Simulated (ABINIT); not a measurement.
Two runs on BaHI (P4/nmm).

Symmetry: P4/nmm, No. 129, tetragonal system. The conventional cell has a = 4.828 Å, b = 4.828 Å, c = 7.867 Å, α = 90.00°, β = 90.00°, γ = 90.00°. Nearest to Ba lie 4 H at 2.84 Å and 6 I at 3.56 to 4.01 Å. Nearest to H lie 4 Ba at 2.84 Å. Nearest to I lie 4 H at 3.49 Å and 6 Ba at 3.56 to 4.01 Å. Farther neighbours and most contacts between anions are not listed.

```xyz
6
Lattice="4.8280 0.0000 0.0000 0.0000 4.8280 0.0000 0.0000 0.0000 7.8670" Properties=species:S:1:pos:R:3 pbc="T T T"
Ba    0.0000    2.4140    1.4947
Ba    2.4140    0.0000    6.3723
H     0.0000    0.0000    0.0000
H     2.4140    2.4140    0.0000
I     0.0000    2.4140    5.3496
I     2.4140    0.0000    2.5174
```

The cell and positions come from the Crystallography Open Database and are kept as given unless a step says otherwise. Spin-orbit coupling is left out unless a run names it.

The first (ABINIT, G0W0 on LDA, norm-conserving files, 2×2×1 mesh, 139 bands, screening to 106.1 eV, Godby-Needs plasmon pole) moved the gap on the mesh from 2.96 eV to 4.45 eV.

Q: What gap does the second give (ABINIT, evGW on LDA, norm-conserving files, 2×2×1 mesh, 139 bands, screening to 106.1 eV, Godby-Needs plasmon pole, carried to self-consistency)?

4.97 eV, that is +0.52 eV from the first. Updating W too weakens the screening and widens the gap further.

A denser mesh or path gives a starting gap of 2.17 eV: the GW mesh misses a band edge, so its gaps are not the fundamental one.

The 2×2×1 mesh is coarse for this cell, which bears on the long-range parts of exchange and screening.

Wall times in the study that this comes from, which may hold more runs than are used here (ABINIT, LDA, BaHI, 6 atoms, cutoff 31 Ha), on shared hosts:

| run | k-mesh | bands | screening cutoff | frequencies | hardware | runs | wall time |
| --- | --- | --- | --- | --- | --- | --- | --- |
| SCF | 4×4×4 | – | – | – | 4 MPI ranks of Arm Neoverse N1 | 1 | 73 s |
| states at fixed density | 2×2×1 | 151 | – | – | 3 MPI ranks of Arm Neoverse N1 | 1 | 97 s |
| screening | 2×2×1 | 139 | 3.9 Ha | plasmon pole | 4 MPI ranks of Arm Neoverse N1 | 1 | 36 s |
| G0W0 self-energy | 2×2×1 | 139 | 3.9 Ha | plasmon pole | 4 MPI ranks of Arm Neoverse N1 | 1 | 25 s |
| screening, one cycle | 2×2×1 | 139 | 3.9 Ha | plasmon pole | 4 MPI ranks of Arm Neoverse N1 | 6 | 12 to 27 s each |
| evGW self-energy, one cycle | 2×2×1 | 139 | 3.9 Ha | plasmon pole | 4 MPI ranks of Arm Neoverse N1 | 3 | 82 to 83 s each |

Each time is that of one step. Some steps read the files of earlier runs, which need not all be listed here.

[Paths, hosts, dates, memory and timing lines, banners, echoed tables and standing remarks are left out of the program output.]

[Logs are printed without paths, hosts, clocks, repeated set-up lines and the standing remarks that a program may print on its own settings, such as how far it seeks lower states.]

[Runs of the session that timed out or met a known fault of the program may be left out.]

[Hosts, paths, dates, database ids (printed as entryN), source tags and the programs' standing remarks are cut or masked in the printed files.]

[G0W0 gaps are taken among the corrected bands and points alone; a level outside them can change the order at an edge.]

[Where the unnamed code stands beside ABINIT at settings called matched, ABINIT's density can come from a denser mesh and the files from another edition; pairs whose starting gaps differed by over 0.03 eV were left out, so agreement reads better than it is.]
